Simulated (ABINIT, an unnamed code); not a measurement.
# Rb2Te (Fm-3m): G0W0 with ABINIT, start to end, part 2 of 3

How does a plane-wave GW calculation on Rb2Te (Fm-3m) run from the first input to the gap?

ABINIT 10.8.3; LDA and many-body steps on it, plane waves. Known limits of the many-body steps: not at the basis limit; no spin-orbit coupling; coarse k mesh.

So far. Step 2 (Ground state): The gap is indirect, with the least direct gap 0.20 eV higher.

### Step 3. Bands along the symmetry lines

Level of this step: DFT, LDA, plane waves, norm-conserving pseudopotentials (ABINIT).

The cheap functional maps the bands first; the places of the edges decide which points the dearer methods must see.

File run.abi:

```
acell 3*1.0 Angstrom
rprim 
  -0.000000000000 4.281104429000 4.281104429000
  4.281104429000 -0.000000000000 4.281104429000
  4.281104429000 4.281104429000 -0.000000000000
ntypat 2
znucl 37 52
natom 3
typat 1 1 2
xred 
  0.250000000000 0.250000000000 0.250000000000
  0.750000000000 0.750000000000 0.750000000000
  0.000000000000 0.000000000000 0.000000000000
pp_dirpath "pseudos"
pseudos "Rb.upf, Te.upf"
ecut 39
iscf -2
irdden 1
kptopt 0
nkpt 50
kpt 
  0.00000000 0.00000000 0.00000000
  0.06250000 0.00000000 0.06250000
  0.12500000 0.00000000 0.12500000
  0.18750000 0.00000000 0.18750000
  0.25000000 0.00000000 0.25000000
  0.31250000 0.00000000 0.31250000
  0.37500000 0.00000000 0.37500000
  0.43750000 0.00000000 0.43750000
  0.50000000 0.00000000 0.50000000
  0.51562500 0.03125000 0.51562500
  0.53125000 0.06250000 0.53125000
  0.54687500 0.09375000 0.54687500
  0.56250000 0.12500000 0.56250000
  0.57812500 0.15625000 0.57812500
  0.59375000 0.18750000 0.59375000
  0.60937500 0.21875000 0.60937500
  0.62500000 0.25000000 0.62500000
  0.37500000 0.37500000 0.75000000
  0.32812500 0.32812500 0.65625000
  0.28125000 0.28125000 0.56250000
  0.23437500 0.23437500 0.46875000
  0.18750000 0.18750000 0.37500000
  0.14062500 0.14062500 0.28125000
  0.09375000 0.09375000 0.18750000
  0.04687500 0.04687500 0.09375000
  0.00000000 0.00000000 0.00000000
  0.06250000 0.06250000 0.06250000
  0.12500000 0.12500000 0.12500000
  0.18750000 0.18750000 0.18750000
  0.25000000 0.25000000 0.25000000
  0.31250000 0.31250000 0.31250000
  0.37500000 0.37500000 0.37500000
  0.43750000 0.43750000 0.43750000
  0.50000000 0.50000000 0.50000000
  0.50000000 0.46875000 0.53125000
  0.50000000 0.43750000 0.56250000
  0.50000000 0.40625000 0.59375000
  0.50000000 0.37500000 0.62500000
  0.50000000 0.34375000 0.65625000
  0.50000000 0.31250000 0.68750000
  0.50000000 0.28125000 0.71875000
  0.50000000 0.25000000 0.75000000
  0.50000000 0.21875000 0.71875000
  0.50000000 0.18750000 0.68750000
  0.50000000 0.15625000 0.65625000
  0.50000000 0.12500000 0.62500000
  0.50000000 0.09375000 0.59375000
  0.50000000 0.06250000 0.56250000
  0.50000000 0.03125000 0.53125000
  0.50000000 0.00000000 0.50000000
istwfk *1
nband 28
nbdbuf 2
tolwfr 1e-08
nstep 40
prtwf 0
prtvol 0
indata_prefix "in"
outdata_prefix "out"
tmpdata_prefix "tmp"
```

The run is started by

```sh
OMP_NUM_THREADS=1 mpirun -n 4 abinit run.abi > log
```

Numbers of over 12 decimals in the logs are rounded to 6 here.

What it wrote:

```text
.Version 10.8.3 of ABINIT. v10.8.2 released Aug 2026.

 Symmetries : space group Fm -3 m (#225); Bravais cF (face-center cubic)
[... echo of the input left out ...]
== DATASET  1 ==================================================================
-   mpi_nproc: 4, omp_nthreads: 1 (-1 if OMP is not activated)

--- !DatasetInfo
iteration_state: {dtset: 1, }
dimensions: {natom: 3, nkpt: 50, mband: 28, nsppol: 1, nspinor: 1, nspden: 1, mpw: 12392, }
cutoff_energies: {ecut:  39.0, pawecutdg:  -1.0, }
electrons: {nelect:   4.20000000E+01, charge:   0.00000000E+00, occopt:   1.00000000E+00, tsmear:   1.00000000E-02, }

 Real(R)+Recip(G) space primitive vectors, cartesian coordinates (Bohr,Bohr^-1):
 R(1)=  0.0000000  8.0901149  8.0901149  G(1)= -0.0618038  0.0618038  0.0618038
 R(2)=  8.0901149  0.0000000  8.0901149  G(2)=  0.0618038 -0.0618038  0.0618038
 R(3)=  8.0901149  8.0901149  0.0000000  G(3)=  0.0618038  0.0618038 -0.0618038
 Unit cell volume ucvol=  1.0589954E+03 bohr^3
 Angles (23,13,12)=  6.00000000E+01  6.00000000E+01  6.00000000E+01 degrees

 getcut: wavevector=  0.0000  0.0000  0.0000  ngfft=  72  72  72
         ecut(hartree)=     39.000   => boxcut(ratio)=   2.23854

 getcut : COMMENT -
  Note that boxcut > 2.2 ; recall that boxcut=Gcut(box)/Gcut(sphere) = 2
  is sufficient for exact treatment of convolution.
  Such a large boxcut is a waste : you could raise ecut
  e.g. ecut=   48.857965 Hartrees makes boxcut=2

--- Pseudopotential description ------------------------------------------------
- Rb Generated using ONCVPSP code by D. R. Hamann
- 37.00000   9.00000  180309                  znucl, zion, pspdat
12 -1012 2 -1 2226                            pspcod,pspxc,lmax,lloc,mmax
     nproj     2     2     2
  pspatm : epsatm=   34.43095479
         --- l  ekb(1:nproj) -->
             0    9.016699   -0.508289
             1    3.217695   -0.387021
             2    1.152608   -1.054299
 pspatm: atomic psp has been read  and splines computed

- Te Generated using ONCVPSP code by D. R. Hamann
- 52.00000  24.00000  180309                  znucl, zion, pspdat
12 -1012 2 -1 1278                            pspcod,pspxc,lmax,lloc,mmax
     nproj     2     2     2
  pspatm : epsatm=   29.40961451
         --- l  ekb(1:nproj) -->
[...]
pspatm: atomic psp has been read  and splines computed

--------------------------------------------------------------------------------

================================================================================
 prteigrs : about to open file out_EIG
 Non-SCF case, kpt    1 (  0.00000  0.00000  0.00000), residuals and eigenvalues=
  9.50E-09  1.70E-09  3.93E-09  6.16E-09  2.13E-09  3.03E-09  4.14E-09  1.07E-09
  1.45E-09  9.02E-09  6.09E-09  2.43E-09  3.17E-09  7.81E-09  1.98E-09  3.13E-09
  6.43E-09  5.66E-09  1.60E-09  3.76E-09  5.74E-09  5.05E-09  4.46E-09  7.56E-09
  2.34E-09  4.18E-09  6.69E-09  9.97E-09
[...]
6.64E-09  8.33E-09  1.47E-08  6.26E-07
[...]
Non-SCF case, kpt    3 (  0.12500  0.00000  0.12500), residuals and eigenvalues=
[...]
Non-SCF case, kpt   49 (  0.50000  0.03125  0.53125), residuals and eigenvalues=
[...]
Non-SCF case, kpt   50 (  0.50000  0.00000  0.50000), residuals and eigenvalues=
[...]
-3.7807E-01 -3.7807E-01 -3.6850E-01 -3.6850E-01 -3.6765E-01 -2.9655E-01
 -1.6834E-02  1.2439E-02  1.2439E-02  1.1698E-01  1.5100E-01  2.0345E-01
[...]
--- !ResultsGS
iteration_state: {dtset: 1, }
comment   : Summary of ground state results
lattice_vectors:
- [ -0.0000000,   8.0901149,   8.0901149, ]
- [  8.0901149,  -0.0000000,   8.0901149, ]
- [  8.0901149,   8.0901149,  -0.0000000, ]
lattice_lengths: [  11.44115,   11.44115,   11.44115, ]
lattice_angles: [ 60.000,  60.000,  60.000, ] # degrees, (23, 13, 12)
lattice_volume:   1.0589954E+03
convergence: {deltae:  0.000E+00, res2:  0.000E+00, residm:  9.981E-09, diffor:  0.000E+00, }
etotal    :  -3.35280352E+02
entropy   :   0.00000000E+00
fermie    :   1.24387312E-02
cartesian_stress_tensor: null
pressure_GPa: null
xred      :
- [  2.5000E-01,   2.5000E-01,   2.5000E-01, Rb]
- [  7.5000E-01,   7.5000E-01,   7.5000E-01, Rb]
- [  0.0000E+00,   0.0000E+00,   0.0000E+00, Te]
cartesian_forces: null
force_length_stats: {min: null, max: null, mean: null, }

 Integrated electronic density in atomic spheres:
 ------------------------------------------------
 Atom  Sphere_radius  Integrated_density
[...]
================================================================================

 ----iterations are completed or convergence reached----

 Mean square residual over all n,k,spin=   50.168E-10; max=  99.812E-10
 reduced coordinates (array xred) for    3 atoms
[...]
0.750000000000      0.750000000000      0.750000000000
       0.000000000000      0.000000000000      0.000000000000

 cartesian coordinates (angstrom) at end:
[...]
length scales=  1.889726125908  1.889726125908  1.889726125908 bohr
              =  1.000000000000  1.000000000000  1.000000000000 angstroms
 prteigrs : about to open file out_EIG
 Eigenvalues (hartree) for nkpt=  50  k points:
 kpt#   1, nband= 28, wtk=  1.00000, kpt=  0.0000  0.0000  0.0000 (reduced coord)
[...]
kpt#   2, nband= 28, wtk=  1.00000, kpt=  0.0625  0.0000  0.0625 (reduced coord)
[...]
kpt#   3, nband= 28, wtk=  1.00000, kpt=  0.1250  0.0000  0.1250 (reduced coord)
[...]
kpt#  49, nband= 28, wtk=  1.00000, kpt=  0.5000  0.0313  0.5313 (reduced coord)
[...]
0.21021    0.23291    0.23460    0.24246
 kpt#  50, nband= 28, wtk=  1.00000, kpt=  0.5000  0.0000  0.5000 (reduced coord)
[...]
-1.24457   -0.95692   -0.95646   -0.38335   -0.37807   -0.37807   -0.36850   -0.36850
  -0.36765   -0.29655   -0.01683    0.01244    0.01244    0.11698    0.15100    0.20345
   0.21115    0.23456    0.23456    0.24223

== END DATASET(S) ==============================================================
================================================================================

 -outvars: echo values of variables after computation  --------
            nband          28
             nkpt          50
          spgroup         225
 [... the other variables as echoed above ...]

 Calculation completed.
```

This step gave:

```
gap                        : 1.648 eV
k of the valence top       : 0.5, 0, 0.5
k of the conduction bottom : 0, 0, 0
least direct gap           : 1.851 eV
```

The gap is 1.648 eV, as in the run before at this level.

The electronic bands at the labelled points (eV, zero at the top of the highest filled band):

| point | band 18 | band 19 | band 20 | band 21 | band 22 | band 23 | band 24 | band 25 |
| --- | --- | --- | --- | --- | --- | --- | --- | --- |
| Γ | -8.65 | -0.20 | -0.20 | -0.20 | 1.65 | 4.25 | 4.25 | 6.20 |
| halfway | -8.51 | -0.61 | -0.10 | -0.10 | 2.92 | 3.84 | 4.62 | 4.81 |
| X | -8.41 | -0.80 | 0.00 | 0.00 | 2.84 | 3.77 | 5.20 | 5.41 |
| halfway | -8.41 | -0.74 | -0.06 | 0.00 | 2.89 | 3.85 | 5.23 | 5.23 |
| U | -8.41 | -0.60 | -0.22 | -0.02 | 3.03 | 4.02 | 4.97 | 5.28 |
| jump to K | -8.41 | -0.60 | -0.22 | -0.02 | 3.03 | 4.02 | 4.97 | 5.28 |
| halfway | -8.51 | -0.52 | -0.17 | -0.12 | 2.97 | 4.17 | 4.35 | 5.20 |
| Γ | -8.65 | -0.20 | -0.20 | -0.20 | 1.65 | 4.25 | 4.25 | 6.20 |
| halfway | -8.54 | -0.50 | -0.14 | -0.14 | 2.62 | 4.35 | 4.35 | 5.13 |
| L | -8.45 | -0.62 | -0.08 | -0.08 | 3.54 | 3.94 | 4.55 | 4.55 |
| halfway | -8.43 | -0.52 | -0.26 | -0.05 | 3.34 | 4.02 | 4.65 | 4.82 |
| W | -8.41 | -0.42 | -0.42 | -0.01 | 3.01 | 4.38 | 4.38 | 5.26 |
| halfway | -8.41 | -0.69 | -0.13 | -0.01 | 2.92 | 3.94 | 4.96 | 5.42 |
| X | -8.41 | -0.80 | 0.00 | 0.00 | 2.84 | 3.77 | 5.20 | 5.41 |

The electronic bands as a text plot (rows in eV, shown from -8.0 to 5.3 only):

```
    5.0 |     +++++++++++++++++++           +         ++++++ ++++
    4.5 |++++++++++         +++++++++++++++++++++++++++++++++
    3.9 |  ++++++++++++++++++++++               ++++++++    +++++
    3.4 |       ++         +++++               +++++ +++
    2.8 |     ++  +++++++++     +           +++         +++++++++
    2.3 |  +++                   ++++      +
    1.7 |++                          ++++++
    1.2 |
    0.6 |
    0.0 |********************************************************
   -0.5 | *********   ****************  ************************
   -1.1 |          ***                                          *
   -1.6 |
   -2.2 |
   -2.7 |
   -3.3 |
   -3.8 |
   -4.4 |
   -4.9 |
   -5.5 |
   -6.1 |
   -6.6 |
   -7.2 |
   -7.7 |
         Γ           X  U|K            Γ         L        W     X
```

### Step 4. Empty states on the mesh, 2×2×2 mesh, 413 bands

The sums over transitions need many empty states on a uniform mesh; this step solves for them.

File run.abi:

```
acell 3*1.0 Angstrom
rprim 
  -0.000000000000 4.281104429000 4.281104429000
  4.281104429000 -0.000000000000 4.281104429000
  4.281104429000 4.281104429000 -0.000000000000
ntypat 2
znucl 37 52
natom 3
typat 1 1 2
xred 
  0.250000000000 0.250000000000 0.250000000000
  0.750000000000 0.750000000000 0.750000000000
  0.000000000000 0.000000000000 0.000000000000
pp_dirpath "pseudos"
pseudos "Rb.upf, Te.upf"
ecut 39
ngkpt 2 2 2
nshiftk 1
shiftk 0 0 0
kptopt 1
chksymbreak 0
iscf -2
irdden 1
istwfk *1
nband 413
nbdbuf 36
tolwfr 1e-09
nstep 60
prtvol 0
indata_prefix "in"
outdata_prefix "out"
tmpdata_prefix "tmp"
```

The run is started by

```sh
OMP_NUM_THREADS=1 mpirun -n 3 abinit run.abi > log
```

What it wrote:

```text
.Version 10.8.3 of ABINIT. v10.8.2 released Aug 2026.

 Symmetries : space group Fm -3 m (#225); Bravais cF (face-center cubic)
[... echo of the input left out ...]
== DATASET  1 ==================================================================
-   mpi_nproc: 3, omp_nthreads: 1 (-1 if OMP is not activated)

--- !DatasetInfo
iteration_state: {dtset: 1, }
dimensions: {natom: 3, nkpt: 3, mband: 413, nsppol: 1, nspinor: 1, nspden: 1, mpw: 12339, }
cutoff_energies: {ecut:  39.0, pawecutdg:  -1.0, }
electrons: {nelect:   4.20000000E+01, charge:   0.00000000E+00, occopt:   1.00000000E+00, tsmear:   1.00000000E-02, }

 Real(R)+Recip(G) space primitive vectors, cartesian coordinates (Bohr,Bohr^-1):
 R(1)=  0.0000000  8.0901149  8.0901149  G(1)= -0.0618038  0.0618038  0.0618038
 R(2)=  8.0901149  0.0000000  8.0901149  G(2)=  0.0618038 -0.0618038  0.0618038
 R(3)=  8.0901149  8.0901149  0.0000000  G(3)=  0.0618038  0.0618038 -0.0618038
 Unit cell volume ucvol=  1.0589954E+03 bohr^3
 Angles (23,13,12)=  6.00000000E+01  6.00000000E+01  6.00000000E+01 degrees

 getcut: wavevector=  0.0000  0.0000  0.0000  ngfft=  72  72  72
         ecut(hartree)=     39.000   => boxcut(ratio)=   2.23854

 getcut : COMMENT -
  Note that boxcut > 2.2 ; recall that boxcut=Gcut(box)/Gcut(sphere) = 2
  is sufficient for exact treatment of convolution.
  Such a large boxcut is a waste : you could raise ecut
  e.g. ecut=   48.857965 Hartrees makes boxcut=2

--- Pseudopotential description ------------------------------------------------
- Rb Generated using ONCVPSP code by D. R. Hamann
- 37.00000   9.00000  180309                  znucl, zion, pspdat
12 -1012 2 -1 2226                            pspcod,pspxc,lmax,lloc,mmax
     nproj     2     2     2
  pspatm : epsatm=   34.43095479
         --- l  ekb(1:nproj) -->
             0    9.016699   -0.508289
             1    3.217695   -0.387021
             2    1.152608   -1.054299
 pspatm: atomic psp has been read  and splines computed

- Te Generated using ONCVPSP code by D. R. Hamann
- 52.00000  24.00000  180309                  znucl, zion, pspdat
12 -1012 2 -1 1278                            pspcod,pspxc,lmax,lloc,mmax
     nproj     2     2     2
  pspatm : epsatm=   29.40961451
         --- l  ekb(1:nproj) -->
[...]
pspatm: atomic psp has been read  and splines computed

--------------------------------------------------------------------------------

================================================================================
 prteigrs : about to open file out_EIG
 Non-SCF case, kpt    1 (  0.00000  0.00000  0.00000), residuals and eigenvalues=
  4.21E-10  5.09E-10  4.29E-10  5.43E-10  1.08E-10  1.30E-10  7.12E-10  1.58E-10
  9.06E-10  5.67E-11  4.19E-11  5.17E-11  6.20E-11  5.84E-11  5.18E-11  6.92E-11
  5.75E-11  4.73E-11  4.25E-11  3.63E-11  3.74E-11  3.72E-10  5.45E-10  6.79E-10
[...]
9.43E-05  6.37E-06  9.05E-06  5.62E-05  1.34E-04
 -5.7412E+00 -3.9105E+00 -3.9105E+00 -3.9105E+00 -1.2448E+00 -1.2448E+00
 -1.2448E+00 -1.2446E+00 -1.2446E+00 -9.5739E-01 -9.5602E-01 -3.7630E-01
 -3.7630E-01 -3.7630E-01 -3.6959E-01 -3.6959E-01 -3.6959E-01 -3.0528E-01
[...]
3.6908E+00  3.6908E+00  3.7015E+00  3.7015E+00  3.7015E+00  3.7408E+00
  3.7409E+00  3.7413E+00  3.7556E+00  3.7572E+00  3.7670E+00  3.7679E+00
  3.7697E+00  3.7715E+00  3.7721E+00  3.7723E+00  3.7752E+00
 prteigrs : prtvol=0 or 1, do not print more k-points.

--- !ResultsGS
iteration_state: {dtset: 1, }
comment   : Summary of ground state results
lattice_vectors:
- [ -0.0000000,   8.0901149,   8.0901149, ]
- [  8.0901149,  -0.0000000,   8.0901149, ]
- [  8.0901149,   8.0901149,  -0.0000000, ]
lattice_lengths: [  11.44115,   11.44115,   11.44115, ]
lattice_angles: [ 60.000,  60.000,  60.000, ] # degrees, (23, 13, 12)
lattice_volume:   1.0589954E+03
convergence: {deltae:  0.000E+00, res2:  0.000E+00, residm:  9.875E-10, diffor:  0.000E+00, }
etotal    :  -3.35280352E+02
entropy   :   0.00000000E+00
fermie    :   1.24387312E-02
cartesian_stress_tensor: null
pressure_GPa: null
xred      :
- [  2.5000E-01,   2.5000E-01,   2.5000E-01, Rb]
- [  7.5000E-01,   7.5000E-01,   7.5000E-01, Rb]
- [  0.0000E+00,   0.0000E+00,   0.0000E+00, Te]
cartesian_forces: null
force_length_stats: {min: null, max: null, mean: null, }

 Integrated electronic density in atomic spheres:
 ------------------------------------------------
 Atom  Sphere_radius  Integrated_density
[...]
================================================================================

 ----iterations are completed or convergence reached----

 Mean square residual over all n,k,spin=   34.831E-11; max=  98.753E-11
 reduced coordinates (array xred) for    3 atoms
[...]
0.750000000000      0.750000000000      0.750000000000
       0.000000000000      0.000000000000      0.000000000000

 cartesian coordinates (angstrom) at end:
    1      2.140552     2.140552     2.140552
    2      6.421657     6.421657     6.421657
    3      0.000000     0.000000     0.000000
 length scales=  1.889726125908  1.889726125908  1.889726125908 bohr
              =  1.000000000000  1.000000000000  1.000000000000 angstroms
 prteigrs : about to open file out_EIG
 Eigenvalues (hartree) for nkpt=   3  k points:
 kpt#   1, nband=413, wtk=  0.12500, kpt=  0.0000  0.0000  0.0000 (reduced coord)
[...]
3.67461    3.67461    3.67461    3.69081    3.69081    3.69081    3.70147    3.70147
   3.70147    3.74079    3.74093    3.74135    3.75564    3.75716    3.76704    3.76792
   3.76970    3.77153    3.77205    3.77233    3.77525
 prteigrs : prtvol=0 or 1, do not print more k-points.

== END DATASET(S) ==============================================================
================================================================================

 -outvars: echo values of variables after computation  --------
            nband         413
             nkpt           3
          spgroup         225
 [... the other variables as echoed above ...]

 Calculation completed.
```

This step gave:

| Item | Value |
| --- | --- |
| gap | 1.648 eV |
| k of the valence top | 0.5, 0.5, 0 |
| k of the conduction bottom | 0, 0, 0 |
| least direct gap | 1.851 eV |
| k points computed | 3 |
| lowest point of the top converged band, above the valence top | 94.7590 eV |

On this mesh the gap is 1.648 eV.

(Continued in part 3 of 3.)

[Paths, hosts, dates, memory and timing lines, banners, echoed tables and standing remarks are left out of the program output.]

[Logs are printed without paths, hosts, clocks, repeated set-up lines and the standing remarks that a program may print on its own settings, such as how far it seeks lower states.]

[Runs of the session that timed out or met a known fault of the program may be left out.]

[Hosts, paths, dates, database ids (printed as entryN), source tags and the programs' standing remarks are cut or masked in the printed files.]

[G0W0 gaps are taken among the corrected bands and points alone; a level outside them can change the order at an edge.]

[Where the unnamed code stands beside ABINIT at settings called matched, ABINIT's density can come from a denser mesh and the files from another edition; pairs whose starting gaps differed by over 0.03 eV were left out, so agreement reads better than it is.]
